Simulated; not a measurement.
# BaMoO3 (Pm-3m): relaxing the cell for a phonon run

Aim: bring BaMoO3 (Pm-3m) to small forces and stress, as phonons need.

Program: an electronic-structure code. Level of theory: DFT PBEsol, scalar-relativistic, plane waves, PAW; PAW set soft_1. Results are calculated unless marked as measured.

## (1) The starting structure

Symmetry: Pm-3m, No. 221, cubic system. The conventional cell has a = 4.048 Å, b = 4.048 Å, c = 4.048 Å, α = 90.00°, β = 90.00°, γ = 90.00°. Ba has 12 O at 2.86 Å nearest. Nearest to Mo lie 6 O at 2.02 Å. Nearest to O lie 2 Mo at 2.02 Å and 4 Ba at 2.86 Å. Farther neighbours and most contacts between anions are not listed.

## (2) Probe on a coarse mesh

First a cheap look: the gap decides the mesh and the occupations, the pressure tells how far the cell has to move.

File input.yaml:

```yaml
crystal:
  lattice:
    - [4.04839936, 0.0, 0.0]
    - [0.0, 4.04839936, 0.0]
    - [0.0, 0.0, 4.04839936]
  atoms:
    - { symbol: Ba, position: [0.5, 0.5, 0.5] }
    - { symbol: Mo, position: [0.0, 0.0, 0.0] }
    - { symbol: O, position: [0.0, 0.5, 0.0] }
    - { symbol: O, position: [0.0, 0.0, 0.5] }
    - { symbol: O, position: [0.5, 0.0, 0.0] }
kpoints:
  mp_grid: { grid: [4, 4, 4] }
hamiltonian:
  xc: pbesol
  pseudopotentials: { kind: paw, paw: { folder: soft_1 }, xc_functional: pbe }
scf:
  occupations: { method: gaussian, width: 0.1 }
output:
  forces: true
  stress: true
  eigenvalues: true
```

Command:

```
> dft run input.yaml --threads 4 --pin off --max-ram 10240MiB --backend cpu --events-out ev --progress --plain --runs-dir out
```

Numbers of over 12 decimals in the logs are rounded to 6 here.

Output:

```text
Engine: dft, aarch64-unknown-linux-gnu
Pseudopotentials: kind: paw
Pseudopotential: Ba, paw, valence charge 10, recommended cutoff 420 eV (normal), soft_1/Ba.paw
Pseudopotential: Mo, paw, valence charge 14, recommended cutoff 420 eV (normal), soft_1/Mo.paw
Pseudopotential: O, paw, valence charge 6, recommended cutoff 420 eV (normal), soft_1/O.paw
Functional definition: PBEsol
[...]
k-point 0: bands = [... 17 lower, 10.5718, 10.5718, 10.5718, 12.1389, 12.1389, 12.1389, 15.5583, 15.5583, ... 1 higher]
  k-point 1: bands = [... 17 lower, 9.5213, 10.2610, 10.2610, 12.2181, 13.5091, 13.5091, 15.5654, 16.9245, ... 1 higher]
  k-point 2: bands = [... 17 lower, 9.0055, 10.0915, 10.0915, 12.3016, 14.6488, 14.6488, 15.5699, 17.9520, ... 1 higher]
  k-point 9: bands = [... 17 lower, 10.8374, 10.8374, 10.8374, 15.6997, 15.6997, 15.6997, 17.4996, 17.4996, ... 1 higher]
[key lines of the parts left out:]
SCF converged after 9 iterations
Free energy (F): -12447.572112 eV
Fermi energy:    13.991012 eV
P = ⅓ Tr σ = -5.0296 GPa (-50.296 kbar)
```

The job ended after 0.72 s (4 threads of Arm Neoverse V1, shared host; peak memory 0.32 GiB; 2.2 s of CPU time).

This run has no spin polarisation, although Mo can carry a moment.

This step gave:

```
pressure          : -5.030 GPa
volume per atom   : 13.27 Å³
gap on the k-mesh : 0 eV
```

The coarse mesh shows no gap and a pressure of -5.0 GPa.

## (3) Bringing the structure to rest

The cell and atoms are relaxed, since residual forces and stress would shift the frequencies.

input.yaml, as its differences from that of step 2:

```diff
@@ -12,3 +12,3 @@
 kpoints:
-  mp_grid: { grid: [4, 4, 4] }
+  mp_grid: { grid: [10, 10, 10] }
 hamiltonian:
@@ -22 +22,6 @@
   eigenvalues: true
+relax:
+  adjacent_minimum: "off"
+  f_tol: 0.005
+  max_steps: 80
+  cell: { stress_tol: 0.05 }
```

Output:

```text
[...]
Crystal: 5 atoms, lattice volume = 66.351 Å³
Basis set: ecut = 420 eV, 1309 PW (Γ), exchange–correlation on 60×60×60 points (8 copies of the dense FFT grid, shifted against one another)
Bands: 26, of which v1, the nominal top of the filled ones, is band 21 counted from 1 (20 counted from 0)
Symmetry: 48 space group operations
[...]
k-points: 56 of 1000
[...]
SCF iter   1: F=—  HF=-12450.616468 eV  |F-HF|=—  |Δ(HF+E_count)|=         —  Δρ=9.42e-2  dr2=1.35e1  ethr=3.10e-3  ⟨swp⟩=8.6  Hψ=8018  notcnv=0
[...]
SCF iter  10: F=-12447.658499 eV  HF=-12447.658499 eV  |F-HF|=3.60e-10  |Δ(HF+E_count)|=   1.12e-9  Δρ=1.63e-6  dr2=1.42e-9  ethr=2.38e-10  ⟨swp⟩=11.2  Hψ=7206  notcnv=0
SCF 1 converged in 10 iterations: F = -12447.658499 eV  dr2 = 1.42e-9
[...]
relax step   1: F+E_penalty+E_count = -12447.65849932 eV  Δ(F+E_penalty+E_count) = +0.000e0 eV  max|allowed force component| = 7.350e-30 eV/Å  Δτ_max = 0.0000 Å  P = -5.243 GPa  Ω = 66.351 Å³  (10 SCF iters, dr2 threshold 1.00e-7 eV, accepted)
Crystal: 5 atoms, lattice volume = 63.998 Å³
Basis set: ecut = 420 eV, 1237 PW (Γ), exchange–correlation on 60×60×60 points (8 copies of the dense FFT grid, shifted against one another)
[...]
iter 1 solved again at ethr=3.06e-5 eV; its pass at ethr=3.10e-3 eV (dr2=1.28e-2 eV) is discarded
[...]
SCF iter   6: F=-12447.692250 eV  HF=-12447.692250 eV  |F-HF|=2.09e-8  |Δ(HF+E_count)|=   1.12e-6  Δρ=7.62e-6  dr2=4.91e-8  ethr=1.19e-9  ⟨swp⟩=4.8  Hψ=7236  notcnv=0
the search or the solves at the SCF's close seem to have found levels that the self-consistency loop had missed (the run counts 1). By its estimate they hold under 1e-12 electrons; where the run keeps them, the occupations were computed again with them
SCF 2 converged in 6 iterations: F = -12447.692250 eV  dr2 = 4.91e-8
relax step   2: F+E_penalty+E_count = -12447.69224950 eV  Δ(F+E_penalty+E_count) = -3.375e-2 eV  max|allowed force component| = 2.906e-30 eV/Å  Δτ_max = 0.0000 Å  P = +1.669 GPa  Ω = 63.998 Å³  energy of the carried Pulay correction = +5.836e-3 eV  (6 SCF iters, dr2 threshold 5.00e-7 eV, accepted)
Crystal: 5 atoms, lattice volume = 64.550 Å³
[...]
SCF iter   5: F=-12447.693579 eV  HF=-12447.693579 eV  |F-HF|=4.46e-8  |Δ(HF+E_count)|=   9.14e-7  Δρ=8.12e-6  dr2=7.29e-8  ethr=1.19e-9  ⟨swp⟩=3.9  Hψ=6448  notcnv=0
SCF 3 converged in 5 iterations: F = -12447.693579 eV  dr2 = 7.29e-8
relax step   3: F+E_penalty+E_count = -12447.69357935 eV  Δ(F+E_penalty+E_count) = -1.330e-3 eV  max|allowed force component| = 3.103e-30 eV/Å  Δτ_max = 0.0000 Å  P = -0.080 GPa  Ω = 64.550 Å³  energy of the carried Pulay correction = +4.446e-3 eV  (5 SCF iters, dr2 threshold 5.00e-7 eV, accepted)
[...]
relax step   4: F+E_penalty+E_count = -12447.69364914 eV  Δ(F+E_penalty+E_count) = -6.979e-5 eV  max|allowed force component| = 2.126e-30 eV/Å  Δτ_max = 0.0000 Å  P = -0.001 GPa  Ω = 64.525 Å³  energy of the carried Pulay correction = +4.509e-3 eV  (3 SCF iters, dr2 threshold 1.58e-8 eV, accepted)
[...]
relax step   5: F+E_penalty+E_count = -12447.68970411 eV  Δ(F+E_penalty+E_count) = +3.945e-3 eV  max|allowed force component| = 1.788e-30 eV/Å  Δτ_max = 0.0000 Å  P = -0.100 GPa  Ω = 64.525 Å³  stress off target by 1.00e-1 GPa  SCF on the basis re-selected at this cell (its energy is not comparable with the rows above)  (7 SCF iters)
[...]
relax step   6: F+E_penalty+E_count = -12447.68979600 eV  Δ(F+E_penalty+E_count) = -9.190e-5 eV  max|allowed force component| = 1.229e-29 eV/Å  Δτ_max = 0.0000 Å  P = -0.001 GPa  Ω = 64.493 Å³  energy of the carried Pulay correction = +8.178e-5 eV  (4 SCF iters, dr2 threshold 2.50e-8 eV, accepted)
[...]
SCF iter   7: F=-12447.689735 eV  HF=-12447.689735 eV  |F-HF|=7.28e-12  |Δ(HF+E_count)|=  2.18e-11  Δρ=3.01e-7  dr2=1.53e-11  ethr=1.00e-12  ⟨swp⟩=3.9  Hψ=4303  notcnv=0
SCF 7 converged in 7 iterations: F = -12447.689735 eV  dr2 = 1.53e-11
relax step   7: F+E_penalty+E_count = -12447.68973500 eV  Δ(F+E_penalty+E_count) = +6.100e-5 eV  max|allowed force component| = 2.432e-30 eV/Å  Δτ_max = 0.0000 Å  P = -0.002 GPa  Ω = 64.493 Å³  stress off target by 2.13e-3 GPa  SCF on the basis re-selected at this cell (its energy is not comparable with the rows above)  (7 SCF iters)
[...]
SCF converged after 7 iterations
Free energy (F): -12447.689735 eV
[...]
Internal energy: -12447.676425 eV  (E = F + TS)
E sigma→0 (E₀):  -12447.683080 eV
Entropy (-TS):   -0.013310 eV (-2.662 meV/atom)
Fermi energy:    14.538949 eV
[...]
--- Stress (GPa, compression-positive) ---
       -0.002128      -0.000000       0.000000
       -0.000000      -0.002128      -0.000000
        0.000000      -0.000000      -0.002128
  P = ⅓ Tr σ = -0.0021 GPa (-0.021 kbar)
--- Band table (eV; the first three rows and the last of 56) ---
  k-point 0: bands = [... 17 lower, 10.9970, 10.9970, 10.9970, 12.6053, 12.6053, 12.6053, 16.2396, 16.2396, ... 1 higher]
  k-point 1: bands = [... 17 lower, 10.7012, 10.9038, 10.9038, 12.6210, 12.9315, 12.9315, 16.2411, 16.6327, ... 1 higher]
  k-point 2: bands = [... 17 lower, 10.1633, 10.7467, 10.7467, 12.6629, 13.6379, 13.6379, 16.2436, 17.1183, ... 1 higher]
  k-point 55: bands = [... 17 lower, 11.2381, 11.2381, 11.2381, 16.3281, 16.3281, 16.3281, 18.0529, 18.0529, ... 1 higher]
--- Relaxed structure (5 steps of the walk, 5 accepted, 2 SCFs on fresh bases) ---
  F+E_penalty+E_count = -12447.68973500 eV   max|allowed force component| = 2.432e-30 eV/Å   (the final SCF, on the basis selected at the relaxed cell)
  cell:  # Å, volume = 64.4931 Å³
    - [4.010246, 0, 0]
    - [0, 4.010246, 0]
    - [0, 0, 4.010246]
  atoms:
    - { symbol: Ba, position: [0.5, 0.5, 0.5] }
    - { symbol: Mo, position: [0, 0, 0] }
    - { symbol: O, position: [0, 0.5, 0] }
    - { symbol: O, position: [0, 0, 0.5] }
    - { symbol: O, position: [0.5, 0, 0] }
```

It took 12 s on 4 threads; peak memory 0.41 GiB; 46 s of CPU time.

The steps of the relaxation:

```csv
step,energy less that of the first step (eV),largest force component (eV/Å),pressure (GPa),volume (Å³)
1,0.0000,0.0000,-5.24,66.35
2,-0.0338,0.0000,1.67,64.00
3,-0.0351,0.0000,-0.08,64.55
4,-0.0352,0.0000,0.00,64.53
5*,-0.0312,0.0000,-0.10,64.53
6,-0.0313,0.0000,0.00,64.49
7*,-0.0312,0.0000,0.00,64.49
```

Relaxation steps marked * repeat the geometry before them on a plane-wave basis chosen anew for their cell, so energy and pressure can jump there.

Forces are held to the 48 operations that the run works with; a distortion that breaks them can't arise in this run.

```csv
"conventional cell, symmetrised",before,after,change
a (Å),4.048,4.010,-0.9 %
b (Å),4.048,4.010,-0.9 %
c (Å),4.048,4.010,-0.9 %
volume (Å³/atom),13.27,12.90,-2.8 %
```

The relaxed structure:

```xyz
5
Lattice="4.0102 0.0000 0.0000 0.0000 4.0102 0.0000 0.0000 0.0000 4.0102" Properties=species:S:1:pos:R:3 pbc="T T T"
Ba    2.0051    2.0051    2.0051
Mo    0.0000    0.0000    0.0000
O     0.0000    2.0051    0.0000
O     0.0000    0.0000    2.0051
O     2.0051    0.0000    0.0000
```

This step gave:

| Item | Value |
| --- | --- |
| pressure | -0.002128 GPa |
| volume per atom | 12.90 Å³ |

In this step the volume went from 13.27 to 12.90 Å³/atom.

## (4) Relaxing to small forces for the phonons

Phonons need a cell at rest on their own settings, so the relaxation is repeated with tight tolerances on forces and stress on the k mesh and occupations of the first response run.

input.yaml, the sections that differ from step 3:

```yaml
crystal:
  lattice:
    - [4.0102456152, 0.0, 0.0]
    - [0.0, 4.0102456152, 0.0]
    - [0.0, 0.0, 4.0102456152]
  atoms:
    - { symbol: Ba, position: [0.5, 0.5, 0.5] }
    - { symbol: Mo, position: [0.0, 0.0, 0.0] }
    - { symbol: O, position: [0.0, 0.5, 0.0] }
    - { symbol: O, position: [0.0, 0.0, 0.5] }
    - { symbol: O, position: [0.5, 0.0, 0.0] }
kpoints:
  mp_grid: { grid: [12, 12, 12] }
scf:
  occupations: { method: methfessel_paxton, width: 0.2 }
relax:
  adjacent_minimum: "off"
  f_tol: 0.001
  max_steps: 60
  cell: { stress_tol: 0.01 }
# hamiltonian, output: as in step 3
```

Output:

```text
[...]
Crystal: 5 atoms, lattice volume = 64.493 Å³
Basis set: ecut = 420 eV, 1237 PW (Γ), exchange–correlation on 54×54×54 points (8 copies of the dense FFT grid, shifted against one another)
Bands: 26, of which v1, the nominal top of the filled ones, is band 21 counted from 1 (20 counted from 0)
Symmetry: 48 space group operations
[...]
k-points: 84 of 1728
[...]
--- Relaxed structure (3 steps of the walk, 3 accepted, 1 SCFs on fresh bases) ---
[...]
cell:  # Å, volume = 64.4625 Å³
    - [4.009611, 0, 0.0]
    - [0, 4.009611, 0]
    - [0.0, 0, 4.009611]
  atoms:
    - { symbol: Ba, position: [0.500000, 0.500000, 0.500000] }
    - { symbol: Mo, position: [0, 0, 0] }
    - { symbol: O, position: [0, 0.500000, 0] }
    - { symbol: O, position: [0, 0, 0.500000] }
    - { symbol: O, position: [0.500000, 0, 0] }
[key lines of the parts left out:]
SCF converged after 7 iterations
Free energy (F): -12447.696525 eV
Fermi energy:    14.611153 eV
P = ⅓ Tr σ = -0.0021 GPa (-0.021 kbar)
```

Elapsed: 10 s, on 4 threads; peak memory 0.41 GiB.

Little changed from the start: no atom moved by 0.005 Å and no cell edge by 0.1 %.

Numbers from this step:

```yaml
pressure: -0.002136 GPa
volume_per_atom: 12.89 Å³
```

The forces vanish by symmetry and the pressure is -0.002 GPa, within the tolerances set. The cell now holds 12.89 Å³/atom.

## (5) Outcome

| Item | Value |
| --- | --- |
| space group after relaxation (within 0.01 Å) | Pm-3m |
| lattice constant a | 4.010 Å |
| lattice constant b | 4.010 Å |
| lattice constant c | 4.010 Å |
| volume per atom | 12.9 Å³ |

**Reading.** The forces vanish by symmetry and the pressure is -0.002 GPa, within the tolerances set. The cell now holds 12.89 Å³/atom. The relaxation keeps the symmetry of its start, so it says nothing on stability against lower symmetry. Spin-orbit coupling is left out, which can matter for the heavy elements here. The PAW files were made for PBE and serve the other functionals too.

[Logs are printed without paths, hosts, clocks, repeated set-up lines and the standing remarks that a program may print on its own settings, such as how far it seeks lower states.]

[Hosts, paths, dates, database ids (printed as entryN), source tags and the programs' standing remarks are cut or masked in the printed files.]
